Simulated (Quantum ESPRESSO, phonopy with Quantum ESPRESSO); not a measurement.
**TbP (Fm-3m): two roads to the force constants**

Aim: phonons of TbP (Fm-3m) by perturbation theory and by displaced supercells.

Program: Quantum ESPRESSO 7.5. Level of theory: DFT PBEsol, scalar-relativistic, plane waves, PseudoDojo norm-conserving, 4f in core pseudopotentials. Results are calculated unless marked as measured.

This is a report of a sequence of runs, with most program output left out.

## 1. Starting point

It takes space group Fm-3m (No. 225, cubic). The conventional cell has a = 5.688 Å, b = 5.688 Å, c = 5.688 Å, α = 90.00°, β = 90.00°, γ = 90.00°. Nearest to Tb lie 6 P at 2.84 Å. Nearest to P lie 6 Tb at 2.84 Å. Farther neighbours are not listed.

## 2. A probe with smearing

A cheap run with smearing and empty bands tells whether the crystal has a gap, which decides between fixed occupations and smearing later on.

File probe.in:

```
&control
   calculation = 'scf'
   prefix = 'x'
   outdir = './tmp'
   pseudo_dir = './pseudo'
   tprnfor = .true.
   tstress = .true.
   verbosity = 'high'
/
&system
   ibrav = 2
   celldm(1) = 10.7487622
   nat = 2
   ntyp = 2
   ecutwfc = 42.0
   input_dft = 'pbesol'
   occupations = 'smearing'
   smearing = 'gaussian'
   degauss = 0.01
/
&electrons
   conv_thr = 1.0d-07
   mixing_beta = 0.7
   electron_maxstep = 100
/
ATOMIC_SPECIES
 Tb    158.9254  Tb.upf
 P      30.9738  P.upf
ATOMIC_POSITIONS crystal
 Tb     0.000000000   0.000000000   0.000000000
 P      0.500000000   0.500000000   0.500000000
K_POINTS automatic
 6 6 6 0 0 0
```

Run with:

```console
> OMP_NUM_THREADS=1 mpirun -n 4 pw.x -nk 4 -in probe.in > probe.out
```

Wall time 1.9 s (4 MPI ranks of Arm Neoverse V1, shared host); 7 s of CPU time.

Read from the output:

| Quantity | Value |
| --- | --- |
| volume per atom | 23.00 Å³ |
| pressure | -3.746 GPa |
| gap on the k-mesh | 0 eV |

No gap opens on this mesh, so smearing is kept; the start stands at -3.7 GPa.

## 3. Relaxation

The harmonic expansion starts where the forces on the atoms vanish, and stress shifts the frequencies, so cell and atoms are relaxed with tight thresholds.

File relax.in:

```
&control
   calculation = 'vc-relax'
   prefix = 'x'
   outdir = './tmp'
   pseudo_dir = './pseudo'
   tprnfor = .true.
   tstress = .true.
   forc_conv_thr = 2.0d-05
   etot_conv_thr = 1.0d-07
   nstep = 40
/
&system
   ibrav = 2
   celldm(1) = 10.7487622
   nat = 2
   ntyp = 2
   ecutwfc = 42.0
   input_dft = 'pbesol'
   occupations = 'smearing'
   smearing = 'mv'
   degauss = 0.02
/
&electrons
   conv_thr = 1.0d-11
   mixing_beta = 0.7
   electron_maxstep = 100
/
&ions
/
&cell
   press_conv_thr = 0.1
/
ATOMIC_SPECIES
 Tb    158.9254  Tb.upf
 P      30.9738  P.upf
ATOMIC_POSITIONS crystal
 Tb     0.000000000   0.000000000   0.000000000
 P      0.500000000   0.500000000   0.500000000
K_POINTS automatic
 10 10 10 0 0 0
```

Run with:

```console
> OMP_NUM_THREADS=1 mpirun -n 4 pw.x -nk 4 -in relax.in > relax.out
```

The job ended after 17 s (4 MPI ranks; 66 s of CPU time).

Step by step:

| step | energy less that of the first step (eV) | largest force (eV/Å) | pressure (GPa) | volume (Å³) |
| --- | --- | --- | --- | --- |
| 1 | 0.0000 | 0.0000 | -3.81 | 46.01 |
| 2 | -0.0166 | 0.0000 | -2.16 | 45.12 |
| 3 | -0.0238 | 0.0000 | 0.13 | 44.01 |
| 4 | -0.0238 | 0.0000 | 0.00 | 44.07 |
| 5 | -0.0238 | 0.0000 | 0.00 | 44.07 |
| 6 | -0.0191 | 0.0000 | -0.16 | 44.07 |

| conventional cell, symmetrised | before | after | change |
| --- | --- | --- | --- |
| a (Å) | 5.688 | 5.607 | -1.4 % |
| b (Å) | 5.688 | 5.607 | -1.4 % |
| c (Å) | 5.688 | 5.607 | -1.4 % |
| volume (Å³/atom) | 23.00 | 22.03 | -4.2 % |

The relaxed structure:

```cif
data_structure
_symmetry_space_group_name_H-M 'P 1'
_symmetry_Int_Tables_number 1
_cell_length_a 3.9647
_cell_length_b 3.9647
_cell_length_c 3.9647
_cell_angle_alpha 60.000
_cell_angle_beta 60.000
_cell_angle_gamma 60.000
_cell_volume 44.07
loop_
_atom_site_label
_atom_site_type_symbol
_atom_site_fract_x
_atom_site_fract_y
_atom_site_fract_z
_atom_site_occupancy
Tb1 Tb 0.00000 0.00000 0.00000 1
P2 P 0.50000 0.50000 0.50000 1
```

The last row of the table of steps is pw.x's closing run on a basis chosen anew for the final cell, so its energy can jump.

Read from the output:

| Quantity | Value |
| --- | --- |
| volume per atom | 22.03 Å³ |
| pressure | -0.158 GPa |

The volume changes by -4.2 % from the cell with which this run began.

## 4. Ground state

Perturbation theory inherits every error of the wavefunctions, so the threshold is set near the limit of the arithmetic. Smearing stays on, as the first look found no gap above 0.3 eV.

File scf.in:

```
&control
   calculation = 'scf'
   prefix = 'x'
   outdir = './tmp'
   pseudo_dir = './pseudo'
   tprnfor = .true.
   tstress = .true.
/
&system
   ibrav = 2
   celldm(1) = 10.59558015
   nat = 2
   ntyp = 2
   ecutwfc = 42.0
   input_dft = 'pbesol'
   occupations = 'smearing'
   smearing = 'mv'
   degauss = 0.02
/
&electrons
   conv_thr = 1.0d-12
   mixing_beta = 0.7
   electron_maxstep = 100
/
ATOMIC_SPECIES
 Tb    158.9254  Tb.upf
 P      30.9738  P.upf
ATOMIC_POSITIONS crystal
 Tb     0.000000000   0.000000000   0.000000000
 P      0.500000000   0.500000000   0.500000000
K_POINTS automatic
 10 10 10 0 0 0
```

Run with:

```console
> OMP_NUM_THREADS=1 mpirun -n 4 pw.x -nk 4 -in scf.in > scf.out
```

It took 5.2 s on 4 MPI ranks.

The cell stands at -0.16 GPa, close enough for phonons.

## 5. Linear response on the mesh

Linear response treats each wavevector in the unit cell, with no supercell; the 2×2×2 mesh fixes the range of the force constants to be had.

File ph.in:

```
phonons
&inputph
   prefix = 'x'
   outdir = './tmp'
   fildyn = 'x.dyn'
   tr2_ph = 1.0d-18
   alpha_mix(1) = 0.4
   nmix_ph = 8
   ldisp = .true.
   nq1 = 2
   nq2 = 2
   nq3 = 2
/
```

Run with:

```console
> OMP_NUM_THREADS=1 mpirun -n 4 ph.x -nk 4 -in ph.in > ph.out
```

It took 3.3 min on 4 MPI ranks.

This step gave:

- largest acoustic frequency at the zone centre before the sum rule: -5.62 cm⁻¹
- highest optical zone-centre mode (no LO-TO term): 239.6 cm⁻¹
- lowest optical zone-centre mode: 239.6 cm⁻¹
- lowest mode on the q mesh (acoustic ones at the zone centre apart): 92.96 cm⁻¹

Frequencies (cm⁻¹) at each irreducible wavevector; negative means imaginary. Frequencies by wavevector:

| q (fractions) | star | mode 1 | mode 2 | mode 3 | mode 4 | mode 5 | mode 6 |
| --- | --- | --- | --- | --- | --- | --- | --- |
| 0 0 0 | 1 | -5.62 | -5.62 | -5.62 | 239.6 | 239.6 | 239.6 |
| 0 0 -0.5 | 4 | 107.8 | 107.8 | 165.8 | 260.9 | 260.9 | 312.3 |
| 0 -0.5 -0.5 | 3 | 92.96 | 92.96 | 118.4 | 244.6 | 244.6 | 281.3 |

The acoustic modes at Γ come out as far as 5.6 cm⁻¹ from zero, where they should vanish, a small numerical error.

## 6. Fourier transform to real space

The dynamical matrices of the mesh are Fourier-transformed to force constants in real space.

File q2r.in:

```
&input
   fildyn = 'x.dyn'
   zasr = 'crystal'
   flfrc = 'x.fc'
/
```

Run with:

```console
> q2r.x < q2r.in > q2r.out
```

It took 0.46 s on 1 thread.

## 7. Dispersion

From the force constants any wavevector is cheap; points of the mesh come back as solved, but for the sum rule and, in polar crystals, the LO-TO term at Γ; the rest is interpolation.

File matdyn.in:

```
&input
   asr = 'crystal'
   flfrc = 'x.fc'
   flfrq = 'x.freq'
   flvec = 'x.modes'
   q_in_band_form = .true.
   q_in_cryst_coord = .true.
/
8
  0.0000000   0.0000000   0.0000000  12  ! GAMMA
  0.0000000   0.5000000   0.5000000  12  ! X
 -0.0000000   0.6250000   0.3750000   1  ! U
 -0.3750000   0.3750000  -0.0000000  12  ! K
  0.0000000   0.0000000   0.0000000  12  ! GAMMA
  0.0000000   0.5000000   0.0000000  12  ! L
 -0.2500000   0.5000000   0.2500000  12  ! W
  0.0000000   0.5000000   0.5000000   1  ! X
```

Run with:

```console
> matdyn.x -in matdyn.in > matdyn.out
```

The job ended after 0.46 s (1 thread).

This step gave:

```
lowest frequency on the path      : 0 cm⁻¹
mean frequency                    : 187.8 cm⁻¹
Debye temperature (second moment) : 379 K
logarithmic mean frequency        : 168.8 cm⁻¹
```

Matdyn.x, sum rule crystal. Phonon branches along the path, in cm⁻¹:

| point | branch 1 | branch 2 | branch 3 | branch 4 | branch 5 | branch 6 |
| --- | --- | --- | --- | --- | --- | --- |
| Γ | 0 | 0 | 0 | 240 | 240 | 240 |
| halfway | 80 | 80 | 120 | 253 | 253 | 262 |
| X | 93 | 93 | 118 | 245 | 245 | 281 |
| halfway | 95 | 103 | 119 | 246 | 251 | 282 |
| U | 100 | 118 | 124 | 248 | 267 | 282 |
| jump to K | 100 | 118 | 124 | 248 | 267 | 282 |
| halfway | 91 | 92 | 132 | 246 | 265 | 277 |
| Γ | 0 | 0 | 0 | 240 | 240 | 240 |
| halfway | 81 | 81 | 122 | 249 | 249 | 276 |
| L | 108 | 108 | 166 | 261 | 261 | 312 |
| halfway | 105 | 112 | 147 | 254 | 268 | 295 |
| W | 114 | 114 | 118 | 249 | 275 | 275 |
| halfway | 101 | 106 | 118 | 247 | 256 | 282 |
| X | 93 | 93 | 118 | 245 | 245 | 281 |

Lowest modes at the softest wavevector of the mesh; phase exp(i q.(R + tau)). Modes at q = (0.500, 0.000, 0.500), with each element's share of the kinetic energy:

| mode | frequency (cm⁻¹) | Tb % | P % |
| --- | --- | --- | --- |
| 1 | 93.0 | 92 | 8 |
| 2 | 93.0 | 92 | 8 |
| 3 | 118.4 | 95 | 5 |
| 4 | 244.6 | 8 | 92 |
| 5 | 244.6 | 8 | 92 |
| 6 | 281.3 | 5 | 95 |

Displacements in mode 2 (93.0 cm⁻¹), the largest set to 1, in the home cell:
```
Tb1  0.00  1.00  0.00
P2   0.00 -0.65  0.00
```

Displacements in mode 5 (244.6 cm⁻¹), the largest set to 1, in the home cell:
```
Tb1  0.00 -0.13  0.00
P2   0.00 -1.00  0.00
```

Force constants by pair (phonopy on the run's constants); pairs near half the supercell's span include their periodic images. Pair force constants, by row:

| atom | neighbour | distance (Å) | third of the trace (eV/Å²) | along the pair's line (eV/Å²) |
| --- | --- | --- | --- | --- |
| Tb1 | itself | 0 | 8.713 | – |
| Tb1 | P | 2.803 | -0.8261 | -2.012 |
| Tb1 | Tb | 3.965 | -0.345 | -2.115 |
| Tb1 | P | 4.856 | -0.2589 | -0.2589 |
| Tb1 | Tb | 5.607 | -1.169 | -1.169 |
| P2 | itself | 0 | 7.794 | – |
| P2 | Tb | 2.803 | -0.8261 | -2.012 |
| P2 | P | 3.965 | -0.2069 | -0.9556 |
| P2 | Tb | 4.856 | -0.2589 | -0.2589 |
| P2 | P | 5.607 | -1.079 | -1.079 |

Harmonic mean-square displacement, third of the trace. Mean-square displacements:

| T (K) | Tb1 U_eq (Å²) | P2 U_eq (Å²) |
| --- | --- | --- |
| 0 | 9.80e-4 | 0.00222 |
| 100 | 0.00164 | 0.00255 |
| 300 | 0.00427 | 0.00485 |
| 600 | 0.00841 | 0.00907 |

Mode patterns, pair constants, displacements and means over the zone were worked out by phonopy from the force constants of q2r.x.

All branches are real along the path.

## 8. Sums over the zone

Sums over the zone need many more wavevectors than were solved, so the interpolation is sampled on a dense mesh.

File matdyn.in:

```
&input
   asr = 'crystal'
   flfrc = 'x.fc'
   dos = .true.
   fldos = 'x.dos'
   nk1 = 14
   nk2 = 14
   nk3 = 14
   deltaE = 1.0
/
```

Run with:

```console
> matdyn.x -in matdyn.in > matdyn.out
```

Elapsed: 2.5 s, on 1 thread.

This step gave:

- share of modes beyond 3i cm⁻¹ on the dense interpolated mesh: 0
- zero-point energy per atom: 34.78 meV
- heat capacity at 300 K: 23.10 J/(mol atoms K)
- vibrational entropy at 300 K: 31.26 J/(mol atoms K)

The phonon density of states has structure finer than the step of the table below, so its rows give means over 10 cm⁻¹, whole bins alone (the curve runs from 0 to 312 cm⁻¹). Peaks (cm⁻¹: height): total 104.0: 0.132, 128.0: 0.0291, 250.0: 0.165, 282.0: 0.0847; P 250.0: 0.160, 282.0: 0.0818; Tb 104.0: 0.129, 128.0: 0.0283.

Tetrahedra. Phonon density of states against wavenumber; means over each step; values in 1/cm⁻¹/cell:

| wavenumber (cm⁻¹) | total | P | Tb |
| --- | --- | --- | --- |
| 10 | 3.0e-5 | 4.0e-6 | 2.4e-5 |
| 20 | 1.1e-4 | 1.8e-5 | 1.0e-4 |
| 30 | 5.9e-4 | 8.9e-5 | 5.0e-4 |
| 40 | 0.00118 | 1.7e-4 | 0.00101 |
| 50 | 0.00228 | 3.0e-4 | 0.00198 |
| 60 | 0.00379 | 4.5e-4 | 0.00333 |
| 70 | 0.00646 | 6.7e-4 | 0.00579 |
| 80 | 0.0115 | 9.8e-4 | 0.0105 |
| 90 | 0.0266 | 0.00175 | 0.0248 |
| 100 | 0.0806 | 0.00300 | 0.0776 |
| 110 | 0.0706 | 0.00204 | 0.0686 |
| 120 | 0.0224 | 8.7e-4 | 0.0215 |
| 130 | 0.0279 | 7.8e-4 | 0.0272 |
| 140 | 0.0273 | 5.8e-4 | 0.0267 |
| 150 | 0.0158 | 2.7e-4 | 0.0155 |
| 160 | 0.00573 | 6.1e-5 | 0.00567 |
| 170 | 8.8e-5 | 5.0e-7 | 8.8e-5 |
| 180 | 0 | 0 | 0 |
| 190 | 0 | 0 | 0 |
| 200 | 0 | 0 | 0 |
| 210 | 0 | 0 | 0 |
| 220 | 0 | 0 | 0 |
| 230 | 0 | 0 | 0 |
| 240 | 0.00623 | 0.00555 | 6.8e-4 |
| 250 | 0.0982 | 0.0938 | 0.00441 |
| 260 | 0.0601 | 0.0573 | 0.00282 |
| 270 | 0.0462 | 0.0442 | 0.00198 |
| 280 | 0.0437 | 0.0424 | 0.00133 |
| 290 | 0.0283 | 0.0278 | 5.1e-4 |
| 300 | 0.0120 | 0.0119 | 1.2e-4 |

Harmonic thermodynamic functions per atom, summed over the density of states scaled to three modes an atom; melting is ignored. Thermodynamic functions:

| T (K) | F_vib (meV/atom) | S (J/mol-atom/K) | C_V (J/mol-atom/K) |
| --- | --- | --- | --- |
| 0 | 34.78 | 0 | 0 |
| 50 | 34.42 | 2.663 | 6.265 |
| 100 | 31.25 | 9.708 | 14.37 |
| 200 | 14.34 | 22.25 | 21.12 |
| 300 | -13.62 | 31.26 | 23.1 |
| 400 | -49.68 | 38.02 | 23.87 |
| 500 | -91.97 | 43.4 | 24.25 |
| 600 | -139.3 | 47.84 | 24.46 |
| 700 | -190.9 | 51.62 | 24.58 |
| 800 | -246.1 | 54.91 | 24.67 |
| 900 | -304.6 | 57.82 | 24.73 |
| 1000 | -365.9 | 60.42 | 24.77 |

At 300 K the heat capacity has reached 93 % of the Dulong-Petit value.

## 9. Modes with the sum rule

A rigid shift of the crystal must cost nothing, but grids and finite bases break this; the acoustic sum rule is imposed before the matrix is diagonalised again.

File dynmat.in:

```
&input
   fildyn = 'x.dyn1'
   asr = 'simple'
   fileig = 'dynmat.eig'
/
```

Run with:

```console
> dynmat.x -in dynmat.in > dynmat.out
```

It took 0.46 s on 1 thread.

Numbers from this step:

```
highest optical zone-centre mode (no LO-TO term) : 239.8 cm⁻¹
lowest optical zone-centre mode                  : 239.8 cm⁻¹
```

Unit eigenvectors of the mass-weighted matrix after the sum rule; no LO-TO term. The modes at Γ (shares of kinetic energy by element, %):

| mode | frequency (cm⁻¹) | symmetry | Tb % | P % |
| --- | --- | --- | --- | --- |
| 1 | 0.0 | acoustic | 84 | 16 |
| 2 | 0.0 | acoustic | 84 | 16 |
| 3 | 0.0 | acoustic | 84 | 16 |
| 4 | 239.8 | T1u | 16 | 84 |
| 5 | 239.8 | T1u | 16 | 84 |
| 6 | 239.8 | T1u | 16 | 84 |

Displacements in mode 5 (239.8 cm⁻¹), the largest set to 1:
```
Tb1  0.00 -0.19  0.00
P2   0.00  1.00  0.00
```

The rule moves no optical mode by more than 0.2 cm⁻¹.

## 10. Sum rules set otherwise: a sum rule for molecules or wires on a crystal

This rule also removes rotations, which suits molecules and not a crystal; it is tried to see the harm.

File dynmat.in:

```
&input
   fildyn = 'x.dyn1'
   asr = 'zero-dim'
   fileig = 'dynmat.eig'
/
```

Run with:

```console
> dynmat.x -in dynmat.in > dynmat.out
```

The job ended after 0.46 s (1 thread).

The run ended normally, but on settings that are not sound.

The fault: a sum rule for molecules or wires on a crystal; 2 optical modes are projected out to zero frequency, as if they were rotations.

For a crystal the rule has to be 'simple' or 'crystal'.

Zone-centre frequencies as printed; negative means imaginary. Modes:

| mode | frequency (cm⁻¹) |
| --- | --- |
| 1 | 0 |
| 2 | 0 |
| 3 | 0 |
| 4 | 0 |
| 5 | 0 |
| 6 | 239.6 |

## 11. Sum rules set otherwise (asr crystal)

The rule can be imposed in more than one way; the choices should agree where the raw error is small.

File dynmat.in:

```
&input
   fildyn = 'x.dyn1'
   asr = 'crystal'
   fileig = 'dynmat.eig'
/
```

Run with:

```console
> dynmat.x -in dynmat.in > dynmat.out
```

The job ended after 0.45 s (1 thread).

This step gave:

| Quantity | Value |
| --- | --- |
| highest optical zone-centre mode (no LO-TO term) | 239.6 cm⁻¹ |
| lowest optical zone-centre mode | 239.6 cm⁻¹ |

Zone-centre frequencies as printed; negative means imaginary. Modes:

| mode | frequency (cm⁻¹) |
| --- | --- |
| 1 | 0 |
| 2 | 0 |
| 3 | 0 |
| 4 | 239.6 |
| 5 | 239.6 |
| 6 | 239.6 |

Against the first rule no mode moves by more than 0.2 cm⁻¹.

## 12. The dispersion under another sum rule (asr simple)

The sum rule corrects the force constants themselves, so it can shift branches at any wavevector, low ones most.

File matdyn.in:

```
&input
   asr = 'simple'
   flfrc = 'x.fc'
   flfrq = 'x.freq'
   flvec = 'x.modes'
   q_in_band_form = .true.
   q_in_cryst_coord = .true.
/
8
  0.0000000   0.0000000   0.0000000   8  ! GAMMA
  0.0000000   0.5000000   0.5000000   8  ! X
 -0.0000000   0.6250000   0.3750000   1  ! U
 -0.3750000   0.3750000  -0.0000000   8  ! K
  0.0000000   0.0000000   0.0000000   8  ! GAMMA
  0.0000000   0.5000000   0.0000000   8  ! L
 -0.2500000   0.5000000   0.2500000   8  ! W
  0.0000000   0.5000000   0.5000000   1  ! X
```

Run with:

```console
> matdyn.x -in matdyn.in > matdyn.out
```

Elapsed: 0.46 s, on 1 thread.

At the labelled points the branches move by no more than 0.4 cm⁻¹.

## 13. A changed mass

Force constants don't depend on the masses, so an isotope effect costs no new response.

File matdyn.in:

```
&input
   asr = 'crystal'
   flfrc = 'x.fc'
   flfrq = 'x.freq'
   flvec = 'x.modes'
   q_in_band_form = .true.
   q_in_cryst_coord = .true.
   amass(1) = 158.925
   amass(2) = 61.948
/
8
  0.0000000   0.0000000   0.0000000   8  ! GAMMA
  0.0000000   0.5000000   0.5000000   8  ! X
 -0.0000000   0.6250000   0.3750000   1  ! U
 -0.3750000   0.3750000  -0.0000000   8  ! K
  0.0000000   0.0000000   0.0000000   8  ! GAMMA
  0.0000000   0.5000000   0.0000000   8  ! L
 -0.2500000   0.5000000   0.2500000   8  ! W
  0.0000000   0.5000000   0.5000000   1  ! X
```

Run with:

```console
> matdyn.x -in matdyn.in > matdyn.out
```

The job ended after 0.46 s (1 thread).

Matdyn.x, sum rule crystal. Phonon branches along the path, in cm⁻¹:

| point | branch 1 | branch 2 | branch 3 | branch 4 | branch 5 | branch 6 |
| --- | --- | --- | --- | --- | --- | --- |
| Γ | 0 | 0 | 0 | 183 | 183 | 183 |
| halfway | 76 | 76 | 120 | 186 | 189 | 189 |
| X | 89 | 89 | 115 | 180 | 180 | 205 |
| halfway | 92 | 100 | 115 | 180 | 184 | 205 |
| U | 98 | 115 | 122 | 179 | 192 | 206 |
| jump to K | 98 | 115 | 122 | 179 | 192 | 206 |
| halfway | 88 | 89 | 130 | 177 | 196 | 199 |
| Γ | 0 | 0 | 0 | 183 | 183 | 183 |
| halfway | 78 | 78 | 118 | 183 | 183 | 202 |
| L | 108 | 108 | 166 | 184 | 184 | 221 |
| halfway | 105 | 110 | 145 | 181 | 194 | 210 |
| W | 110 | 110 | 118 | 176 | 200 | 200 |
| halfway | 98 | 104 | 115 | 179 | 188 | 205 |
| X | 89 | 89 | 115 | 180 | 180 | 205 |

The top of the path falls from 312 to 221 cm⁻¹, a ratio of 0.71; a mode of that atom alone would give 0.71.

## 14. Forces on displaced supercells

Forces on all atoms of a supercell with one atom moved give a row of the force constants; symmetry keeps the number of cells small.

phonopy's generate_displacements, with the cell and distance of the script printed below, gave the displaced supercells; each was written as a pw.x input.

File disp-001.in:

```
&control
   calculation = 'scf'
   prefix = 'x'
   outdir = './tmp'
   pseudo_dir = './pseudo'
   tprnfor = .true.
/
&system
   ibrav = 0
   nat = 16
   ntyp = 2
   ecutwfc = 42.0
   input_dft = 'pbesol'
   occupations = 'smearing'
   smearing = 'mv'
   degauss = 0.02
/
&electrons
   conv_thr = 1.0d-10
   mixing_beta = 0.7
   electron_maxstep = 100
/
ATOMIC_SPECIES
 Tb    158.9254  Tb.upf
 P      30.9738  P.upf
CELL_PARAMETERS angstrom
    -5.606939551    0.000000000    5.606939551
     0.000000000    5.606939551    5.606939551
    -5.606939551    5.606939551    0.000000000
ATOMIC_POSITIONS crystal
 Tb     0.002522256   0.000000000   0.000000000
 Tb     0.500000000   0.000000000   0.000000000
 Tb     0.000000000   0.500000000   0.000000000
 Tb     0.500000000   0.500000000   0.000000000
 Tb     0.000000000   0.000000000   0.500000000
 Tb     0.500000000   0.000000000   0.500000000
 Tb     0.000000000   0.500000000   0.500000000
 Tb     0.500000000   0.500000000   0.500000000
 P      0.250000000   0.250000000   0.250000000
 P      0.750000000   0.250000000   0.250000000
 P      0.250000000   0.750000000   0.250000000
 P      0.750000000   0.750000000   0.250000000
 P      0.250000000   0.250000000   0.750000000
 P      0.750000000   0.250000000   0.750000000
 P      0.250000000   0.750000000   0.750000000
 P      0.750000000   0.750000000   0.750000000
K_POINTS automatic
 5 5 5 0 0 0
```

Run with:

```console
> OMP_NUM_THREADS=1 pw.x -in disp-001.in > disp-001.out
```

The job ended after 18 min (1 thread).

## 15. Forces on displaced supercells

disp-002.in, as its differences from disp-001.in of step 14:

```diff
@@ -30,3 +30,3 @@
 ATOMIC_POSITIONS crystal
- Tb     0.002522256   0.000000000   0.000000000
+ Tb     0.000000000   0.000000000   0.000000000
  Tb     0.500000000   0.000000000   0.000000000
@@ -38,3 +38,3 @@
  Tb     0.500000000   0.500000000   0.500000000
- P      0.250000000   0.250000000   0.250000000
+ P      0.252522256   0.250000000   0.250000000
  P      0.750000000   0.250000000   0.250000000
```

Run with:

```console
> OMP_NUM_THREADS=1 pw.x -in disp-002.in > disp-002.out
```

Run time: 17 min. Hardware: 1 thread.

[end of part 1 of 2]

[Host names and launcher messages were left out of these logs when they were recorded.]

[Logs are printed without paths, hosts, clocks, repeated set-up lines and the standing remarks that a program may print on its own settings, such as how far it seeks lower states.]

[Hosts, paths, dates, database ids (printed as entryN), source tags and the programs' standing remarks are cut or masked in the printed files.]
